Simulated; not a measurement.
# The self-interstitial P_i (6-fold void) in BP (F-43m) at charge −3

Wanted: the geometry of P_i (6-fold void) at charge −3 in BP (F-43m), and the states that it brings. We take a cell of 54 host atoms with 1 P put in.

Main program and level: unnamed code; plane-wave PAW DFT, r2SCAN; relaxation and single points of a defect supercell at fixed charge in a uniform background.

### Step 1. Starting point

The cell holds 55 atoms: 27 B and 28 P. Cell: a = 9.623 Å, b = 9.623 Å, c = 9.623 Å, α = 60.0°, β = 60.0°, γ = 60.0°. It derives from BP (space group F-43m). Nearest the centre at fractional (0.792, 0.125, 0.292): P55 at 0.00 Å, P38 at 1.88 Å, B3 at 1.88 Å, B45 at 1.88 Å, P50 at 1.88 Å, P20 at 1.88 Å, B39 at 1.88 Å, P52 at 2.95 Å. The cell carries charge −3.

As a file:

```xyz
55
Lattice="0.0000 6.8048 6.8048 6.8048 0.0000 6.8048 6.8048 6.8048 0.0000" Properties=species:S:1:pos:R:3 pbc="T T T"
B     0.0000    0.0000    0.0000
P     3.4024    3.4024    3.4024
B     2.2683    2.2683    0.0000
P     5.6707    5.6707    3.4024
B     4.5365    4.5365    0.0000
P     7.9389    7.9389    3.4024
B     2.2683    0.0000    2.2683
P     5.6707    3.4024    5.6707
B     4.5365    2.2683    2.2683
P     7.9389    5.6707    5.6707
B     6.8048    4.5365    2.2683
P    10.2072    7.9389    5.6707
B     4.5365    0.0000    4.5365
P     7.9389    3.4024    7.9389
B     6.8048    2.2683    4.5365
P    10.2072    5.6707    7.9389
B     9.0731    4.5365    4.5365
P    12.4755    7.9389    7.9389
B     0.0000    2.2683    2.2683
P     3.4024    5.6707    5.6707
B     2.2683    4.5365    2.2683
P     5.6707    7.9389    5.6707
B     4.5365    6.8048    2.2683
P     7.9389   10.2072    5.6707
B     2.2683    2.2683    4.5365
P     5.6707    5.6707    7.9389
B     4.5365    4.5365    4.5365
P     7.9389    7.9389    7.9389
B     6.8048    6.8048    4.5365
P    10.2072   10.2072    7.9389
B     4.5365    2.2683    6.8048
P     7.9389    5.6707   10.2072
B     6.8048    4.5365    6.8048
P    10.2072    7.9389   10.2072
B     9.0731    6.8048    6.8048
P    12.4755   10.2072   10.2072
B     0.0000    4.5365    4.5365
P     3.4024    7.9389    7.9389
B     2.2683    6.8048    4.5365
P     5.6707   10.2072    7.9389
B     4.5365    9.0731    4.5365
P     7.9389   12.4755    7.9389
B     2.2683    4.5365    6.8048
P     5.6707    7.9389   10.2072
B     4.5365    6.8048    6.8048
P     7.9389   10.2072   10.2072
B     6.8048    9.0731    6.8048
P    10.2072   12.4755   10.2072
B     4.5365    4.5365    9.0731
P     7.9389    7.9389   12.4755
B     6.8048    6.8048    9.0731
P    10.2072   10.2072   12.4755
B     9.0731    9.0731    9.0731
P    12.4755   12.4755   12.4755
P     2.8353    7.3719    6.2377
```

Known beforehand: the electronic dielectric constant, 9.31, and the static one, 9.42, computed on the host (DFPT, PBEsol, on the r2SCAN cell), and a cell off the functional's own equilibrium shifts the ionic part.

The cell's shortest repeat is 9.6 Å.

### Step 2. Geometry, r2SCAN

Each atom starts 0.05 Å or so off its site in a random direction: a symmetric start keeps its symmetry, and would miss off-centre moves and Jahn–Teller distortions. Forces are taken on a 2×2×2 shifted mesh. The cell holds 3 electrons more than the neutral one, with a uniform background that keeps it neutral on the whole.

Input file qm3.relax/input.yaml:

```yaml
crystal:
  lattice:
    - [0.0, 2.26826757, 2.26826757]
    - [2.26826757, 0.0, 2.26826757]
    - [2.26826757, 2.26826757, 0.0]
  atoms:
    - { symbol: B, position: [0.0, 0.0, 0.0] }
    - { symbol: P, position: [0.75, 0.75, 0.75] }
  supercell: [3, 3, 3]
  defects:
    - { interstitial: { symbol: P, position: [0.791667, 0.125, 0.291667] } }
total_charge: -3
basis:
  ecutwfc: 500
  xc_grid: 2
hamiltonian:
  xc: r2scan
kpoints:
  mp_grid: { grid: [2, 2, 2], shift: [0.5, 0.5, 0.5] }
scf:
  occupations: { method: fixed }
  max_iter: 60
output:
  forces: true
  charged_corrections: { epsilon: 9.31, static_epsilon: 9.42 }
relax:
  f_tol: 0.02
  max_steps: 80
  random_displacement: { amplitude: 0.05, seed: 9547 }
checkpoint:
  write: "../qm3.relax.run"
  compress: false
  write_wavefunctions: true
  write_every: 100000
```

On the command line:

```sh
$ dft run input.yaml --threads 4 --pin off --max-ram 7536MiB --backend cpu --events-out ev --progress --plain --runs-dir out
```

Numbers of over 12 decimals in the logs are rounded to 6 here.

Output:

```text
[... repeated set-up lines and file paths are left out, and long positions are rounded to six places ...]
Engine: dft, aarch64-unknown-linux-gnu
Pseudopotentials: kind: paw
Pseudopotential: B, paw, valence charge 3, recommended cutoff 500 eV (meta_gga), B.paw
Pseudopotential: P, paw, valence charge 5, recommended cutoff 500 eV (meta_gga), P.paw
Functional definition: r2SCAN
  parameter k0 = 0.174
  parameter k1 = 0.065
  parameter a1 = 4.9479
  exchange = r2scan_x(k0 = k0, k1 = k1, a1 = a1)
  correlation = r2scan_c
Crystal: 55 atoms, lattice volume = 630.197 Å³
Basis set: ecut = 500 eV, 16049 PW (Γ), exchange–correlation on 144×144×144 points (8 copies of the dense FFT grid, shifted against one another)
Bands: 167, of which v1, the nominal top of the filled ones, is band 112 counted from 1 (111 counted from 0)
Symmetry: 1 space group operations
k-points: 4 of 8 (time reversal used)
Non-local potential: B, projectors of the file, l = 0: 2, l = 1: 2, l = 2: 1
Non-local potential: P, projectors of the file, l = 0: 2, l = 1: 2, l = 2: 2
PAW form: soft (Blöchl's): semilocal exchange-correlation on the pseudo side does not see the compensation charge
PAW frozen core: B, regenerated for the run's functional (the file was generated under x = pbe(κ = 0.804, μ = 0.219515), c = pbe(β = 0.066725))
PAW frozen core: P, regenerated for the run's functional (the file was generated under x = pbe(κ = 0.804, μ = 0.219515), c = pbe(β = 0.066725))
PAW one-centre angular grid: B, 302 points (default); XC on 160 Gauss nodes
PAW one-centre angular grid: P, 302 points (default); XC on 160 Gauss nodes
Initial density: superposition of atomic densities (neutral atoms scaled as one to the charged cell's electrons: chi_scale 0, normalization atom), corrected by the library's trained network
Initial wavefunctions: pseudopotential atomic-orbital guess
Functional: x = r2scan, c = r2scan; τ floored in thin density (d = 2e-4 eV/Å³)
SCF iter   1: F=—  HF=-25460.566727 eV  |F-HF|=—  |Δ(HF+E_count)|=         —  Δρ=1.03e-2  dr2=2.10e0  dr2_τ=3.97e0  ethr=1.77e-3  ⟨swp⟩=6.2  Hψ=2513  notcnv=0  defer=207
preconditioner: auto → Resta (q_TF=auto, 2.296 Å⁻¹)  ε∞=4.7  [insulator: Δε(μ)=0.090 eV  Ē_g=11.532 eV  n_scr=136 (ndim 8)  ℏωp=22.1 eV  f_vac=0.000  ε∞_Penn≈4.7]
SCF iter   2: F=—  HF=-25461.222496 eV  |F-HF|=—  |Δ(HF+E_count)|=   6.56e-1  Δρ=5.37e-3  dr2=2.22e-1  dr2_τ=8.66e-3  ethr=9.38e-4  ⟨swp⟩=3.5  Hψ=1089  notcnv=0  defer=208
SCF iter   3: F=—  HF=-25461.180008 eV  |F-HF|=—  |Δ(HF+E_count)|=   4.25e-2  Δρ=2.33e-3  dr2=4.13e-2  dr2_τ=1.15e-3  ethr=9.90e-5  ⟨swp⟩=3.5  Hψ=835  notcnv=0  defer=212
SCF iter   4: F=—  HF=-25461.175173 eV  |F-HF|=—  |Δ(HF+E_count)|=   4.83e-3  Δρ=4.63e-4  dr2=3.14e-3  dr2_τ=2.30e-4  ethr=1.84e-5  ⟨swp⟩=3.5  Hψ=1017  notcnv=0  defer=212
SCF iter   5: F=—  HF=-25461.174806 eV  |F-HF|=—  |Δ(HF+E_count)|=   3.67e-4  Δρ=1.55e-4  dr2=1.87e-4  dr2_τ=1.88e-5  ethr=1.40e-6  ⟨swp⟩=3.2  Hψ=933  notcnv=0  defer=212
SCF iter   6: F=—  HF=-25461.174861 eV  |F-HF|=—  |Δ(HF+E_count)|=   5.48e-5  Δρ=4.84e-5  dr2=4.05e-5  dr2_τ=1.33e-6  ethr=8.36e-8  ⟨swp⟩=3.0  Hψ=919  notcnv=0  defer=212
SCF iter   7: F=-25461.174861 eV  HF=-25461.174862 eV  |F-HF|=1.11e-6  |Δ(HF+E_count)|=   4.91e-7  Δρ=1.51e-5  dr2=2.46e-6  dr2_τ=1.14e-7  ethr=4.46e-9  ⟨swp⟩=6.0  Hψ=2122  notcnv=0
SCF 1 converged in 7 iterations: F = -25461.174861 eV  dr2 = 2.46e-6
  greatest PAW one-centre occupation: 0.838 electrons in one spin orbital (limit 2), on the P atom at site 54 (counted from 0), in its partial waves of l = 0
relax step   1: F+E_penalty+E_count = -25461.17486063 eV  Δ(F+E_penalty+E_count) = +0.000e0 eV  max|allowed force component| = 9.085e0 eV/Å  Δτ_max = 0.0000 Å  (7 SCF iters, dr2 threshold 1.00e-5 eV, accepted)
[... the SCF cycles and remarks between the steps are left out from here to the last step ...]
relax step   2: F+E_penalty+E_count = -25464.88430421 eV  Δ(F+E_penalty+E_count) = -3.709e0 eV  max|allowed force component| = 4.055e0 eV/Å  Δτ_max = 0.1581 Å  (6 SCF iters, dr2 threshold 1.00e-4 eV, accepted)
relax step   3: F+E_penalty+E_count = -25466.55626648 eV  Δ(F+E_penalty+E_count) = -1.672e0 eV  max|allowed force component| = 1.376e0 eV/Å  Δτ_max = 0.2000 Å  (6 SCF iters, dr2 threshold 1.00e-4 eV, accepted)
relax step   4: F+E_penalty+E_count = -25467.00856033 eV  Δ(F+E_penalty+E_count) = -4.523e-1 eV  max|allowed force component| = 1.164e0 eV/Å  Δτ_max = 0.1913 Å  (5 SCF iters, dr2 threshold 1.00e-4 eV, accepted)
relax step   5: F+E_penalty+E_count = -25467.38180608 eV  Δ(F+E_penalty+E_count) = -3.732e-1 eV  max|allowed force component| = 6.745e-1 eV/Å  Δτ_max = 0.2000 Å  (5 SCF iters, dr2 threshold 1.00e-4 eV, accepted)
relax step   6: F+E_penalty+E_count = -25467.52762887 eV  Δ(F+E_penalty+E_count) = -1.458e-1 eV  max|allowed force component| = 1.156e0 eV/Å  Δτ_max = 0.1363 Å  (5 SCF iters, dr2 threshold 1.00e-4 eV, accepted)
relax step   7: F+E_penalty+E_count = -25467.94237215 eV  Δ(F+E_penalty+E_count) = -4.147e-1 eV  max|allowed force component| = 8.510e-1 eV/Å  Δτ_max = 0.2000 Å  (6 SCF iters, dr2 threshold 1.00e-4 eV, accepted)
relax step   8: F+E_penalty+E_count = -25468.21662951 eV  Δ(F+E_penalty+E_count) = -2.743e-1 eV  max|allowed force component| = 1.196e0 eV/Å  Δτ_max = 0.1918 Å  (6 SCF iters, dr2 threshold 1.00e-4 eV, accepted)
relax step   9: F+E_penalty+E_count = -25468.47197238 eV  Δ(F+E_penalty+E_count) = -2.553e-1 eV  max|allowed force component| = 5.670e-1 eV/Å  Δτ_max = 0.1963 Å  (5 SCF iters, dr2 threshold 1.00e-4 eV, accepted)
relax step  10: F+E_penalty+E_count = -25468.51486131 eV  Δ(F+E_penalty+E_count) = -4.289e-2 eV  max|allowed force component| = 1.537e-1 eV/Å  Δτ_max = 0.0765 Å  (4 SCF iters, dr2 threshold 7.22e-5 eV, accepted)
relax step  11: F+E_penalty+E_count = -25468.51768563 eV  Δ(F+E_penalty+E_count) = -2.824e-3 eV  max|allowed force component| = 1.043e-1 eV/Å  Δτ_max = 0.0277 Å  (5 SCF iters, dr2 threshold 1.73e-6 eV, accepted)
relax step  12: F+E_penalty+E_count = -25468.52207946 eV  Δ(F+E_penalty+E_count) = -4.394e-3 eV  max|allowed force component| = 3.901e-2 eV/Å  Δτ_max = 0.0066 Å  (4 SCF iters, dr2 threshold 8.00e-7 eV, accepted)
relax step  13: F+E_penalty+E_count = -25468.51944297 eV  Δ(F+E_penalty+E_count) = +2.636e-3 eV  max|allowed force component| = 1.789e-1 eV/Å  Δτ_max = 0.0165 Å  (6 SCF iters, rejected (line search))
relax step  14: F+E_penalty+E_count = -25468.52131300 eV  Δ(F+E_penalty+E_count) = +7.665e-4 eV  max|allowed force component| = 8.762e-2 eV/Å  Δτ_max = 0.0082 Å  (5 SCF iters, rejected (line search))
SCF iter   1: F=—  HF=-25468.522503 eV  |F-HF|=—  |Δ(HF+E_count)|=         —  Δρ=2.58e-4  dr2=4.28e-4  dr2_τ=2.06e-4  ethr=1.55e-6  ⟨swp⟩=5.0  Hψ=1354  notcnv=0  defer=212
SCF iter   2: F=—  HF=-25468.522559 eV  |F-HF|=—  |Δ(HF+E_count)|=   5.64e-5  Δρ=1.39e-4  dr2=1.04e-4  dr2_τ=8.11e-7  ethr=1.91e-7  ⟨swp⟩=2.5  Hψ=955  notcnv=0  defer=211
SCF iter   3: F=—  HF=-25468.522537 eV  |F-HF|=—  |Δ(HF+E_count)|=   2.16e-5  Δρ=1.62e-5  dr2=1.47e-6  dr2_τ=8.59e-8  ethr=4.62e-8  ⟨swp⟩=2.0  Hψ=806  notcnv=0  defer=207
SCF iter   4: F=—  HF=-25468.522313 eV  |F-HF|=—  |Δ(HF+E_count)|=   2.24e-4  Δρ=4.19e-6  dr2=1.22e-7  dr2_τ=3.91e-9  ethr=4.46e-11  ⟨swp⟩=6.0  Hψ=2255  notcnv=0
SCF iter   5: F=-25468.522313 eV  HF=-25468.522313 eV  |F-HF|=1.77e-9  |Δ(HF+E_count)|=   3.22e-8  Δρ=1.02e-6  dr2=9.80e-9  dr2_τ=3.85e-10  ethr=4.46e-11  ⟨swp⟩=4.0  Hψ=1770  notcnv=0
SCF 15 converged in 5 iterations: F = -25468.522313 eV  dr2 = 9.80e-9
relax step  15: F+E_penalty+E_count = -25468.52231316 eV  Δ(F+E_penalty+E_count) = -2.337e-4 eV  max|allowed force component| = 6.558e-3 eV/Å  Δτ_max = 0.0036 Å  (5 SCF iters, accepted)
NSCF: frozen V_eff on 4 k-points
the band table was solved once a step of the walk had ended and its energy, with any forces and stress, was formed, with the checks that follow a solve (3864 applications of the Hamiltonian). They found nothing against the state; [...]
iter 1 solved again at ethr=4.39e-12 eV; its pass at ethr=3.10e-3 eV (dr2=9.83e-9 eV) is discarded
SCF iter   1: F=—  HF=-25468.522313 eV  |F-HF|=—  |Δ(HF+E_count)|=         —  Δρ=1.02e-6  dr2=9.83e-9  dr2_τ=3.86e-10  ethr=4.39e-12  ⟨swp⟩=1.0  Hψ=1868  notcnv=0
SCF iter   2: F=-25468.522313 eV  HF=-25468.522313 eV  |F-HF|=1.05e-9  |Δ(HF+E_count)|=   1.14e-9  Δρ=6.00e-7  dr2=2.10e-9  dr2_τ=4.69e-11  ethr=4.39e-12  ⟨swp⟩=3.0  Hψ=1257  notcnv=0
SCF 16 converged in 2 iterations: F = -25468.522313 eV  dr2 = 2.10e-9
NSCF: frozen V_eff on 4 k-points
the band table was solved once a step of the walk had ended and its energy, with any forces and stress, was formed, with the checks that follow a solve (2425 applications of the Hamiltonian). They found nothing against the state; [...]
SCF converged after 2 iterations
Free energy (F): -25468.522313 eV
Harris-Foulkes:  -25468.522313 eV  (|F-HF|=1.05e-9)
Internal energy: -25468.522313 eV  (E = F + TS)
E sigma→0 (E₀):  -25468.522313 eV
Fermi energy:    11.408192 eV
--- Per-component energies (eV) ---
  E_band       = 610.469381
  E_kinetic    = 3444.157426
  E_local      = -1847.458765  (includes V_loc(G=0)·N_el)
  E_nonlocal   = 1240.762992
  E_hartree    = 490.211180
  E_xc         = -2562.670558
  E_vxc        = -3050.366801  (∫ρ·V_xc dr)
  E_paw        = -18286.930629  (= ΣΔE_a)
  E_vpaw       = -297.443719  (= ΣTr[D̂ρ^β])
  E_aug_tail   = -0.000028  (compensation charges beyond the density's cutoff)
  E_vtau       = 140.395893  (kinetic-family band-sum trace: ∫τ·v_τ [+ j·A + Jᵃ·Aᵃ] dr)
  E_ewald      = -7943.552416
  E_core_change = -3.041516  (= ΣΔE_core)
  E_smearing   = -0.000000  (= −TS)
  E_closure    = 0.000000  (closes the sum)
  E_deformation_potential = -49.933480  (in the stress; not in F)
  Σ components = -25468.522313   (vs F -25468.522313, Δ=0.00e0)
--- Forces (eV/Å), atoms counted from 1 ---
  atom   1  B      0.00048511     0.00257362    -0.00064439
  atom   2  P     -0.00158667     0.00063895     0.00092484
  atom   3  B     -0.00008225    -0.00159733    -0.00098126
  [... 16 atoms left out ...]
  atom  20  P     -0.00132021     0.00213663     0.00075849
  [... 1 atom left out ...]
  atom  22  P      0.00064822     0.00037177     0.00007597
  [... 15 atoms left out ...]
  atom  38  P     -0.00109372     0.00141662     0.00175700
  atom  39  B     -0.00104084    -0.00046555    -0.00075096
  [... 1 atom left out ...]
  atom  41  B     -0.00032194     0.00039194    -0.00041682
  [... 3 atoms left out ...]
  atom  45  B      0.00084128    -0.00207826    -0.00118973
  [... 4 atoms left out ...]
  atom  50  P      0.00653856    -0.00137371     0.00186272
  [... 1 atom left out ...]
  atom  52  P      0.00044268     0.00093958     0.00095136
  [... 2 atoms left out ...]
  atom  55  P     -0.00474825     0.00274387    -0.00029243
  max |Σ_I F_I| component: 1.10e-3 eV/Å
--- Charged-cell corrections in eV (Makov–Payne, q = -3.000 e, ε = 9.420) ---
  F (periodic)     = -25468.522313  (uncorrected; the corrections below are reported, never added to it)
  E_corr1          = +2.317363  (monopole, q²α_M/2εL)
  F Makov-Payne    = -25466.204950  (F + E_corr1; no measured alignment; for a localised charge, not one spread in a band: unchecked)
  no potential alignment in this run, which stands beside a crystal: run the host's input off dft write-host-input, and read the two finished runs by dft place-levels (neither reads a slab, a wire or a sheet, whose cell leaves a vacuum)
--- Band table (eV) ---
  k-point 0: bands = ["-7.0004", "-5.9981", "-5.4290", "-5.3500", [... 159 left out ...] "16.6738", "16.7228", "16.8214", "16.9011"]
  k-point 1: bands = ["-6.7317", "-6.2525", "-5.8732", "-5.6261", [... 159 left out ...] "15.9706", "16.0144", "16.0600", "16.1002"]
  [... further k-points left out ...]
--- Relaxed structure (15 steps of the walk, 13 accepted, 0 SCFs on fresh bases) ---
  F+E_penalty+E_count = -25468.52231316 eV   max|allowed force component| = 6.558e-3 eV/Å
  atoms:
    - { symbol: B, position: [0.017518, -0.004484, -0.035514] }
    - { symbol: P, position: [0.245706, 0.252250, 0.252267] }
    - { symbol: B, position: [-0.012308, 0.025192, 0.358466] }
    [... 16 atoms left out ...]
    - { symbol: P, position: [0.568660, 0.259583, 0.255153] }
    [... 1 atom left out ...]
    - { symbol: P, position: [0.578259, 0.254413, 0.586617] }
    [... 15 atoms left out ...]
    - { symbol: P, position: [0.911123, 0.266209, 0.257212] }
    - { symbol: B, position: [0.638304, 0.013182, 0.348593] }
    [... 1 atom left out ...]
    - { symbol: B, position: [0.660255, 0.004792, 0.672321] }
    [... 3 atoms left out ...]
    - { symbol: B, position: [0.659013, 0.341817, 0.338064] }
    [... 4 atoms left out ...]
    - { symbol: P, position: [1.035384, 0.853258, 0.183125] }
    [... 1 atom left out ...]
    - { symbol: P, position: [0.909557, 0.922306, 0.593964] }
    [... 2 atoms left out ...]
    - { symbol: P, position: [0.845461, 0.042294, 0.264667] }
```

Wall time 5.8 min (4 threads of Arm Neoverse V2, shared host); peak memory 3.1 GiB; 22 min of CPU time.

(Part 1 of 2 ends here.)

[Logs are printed without paths, hosts, clocks, repeated set-up lines and the standing remarks that a program may print on its own settings, such as how far it seeks lower states.]

[Hosts, paths, dates, database ids (printed as entryN), source tags and the programs' standing remarks are cut or masked in the printed files.]

[A defect's name tells the site on which it was built; relaxed atoms can leave that site.]

[For some hosts the program warned that the k-mesh of the response run may be too coarse for force constants and the static dielectric constant; such warnings are not shown here.]
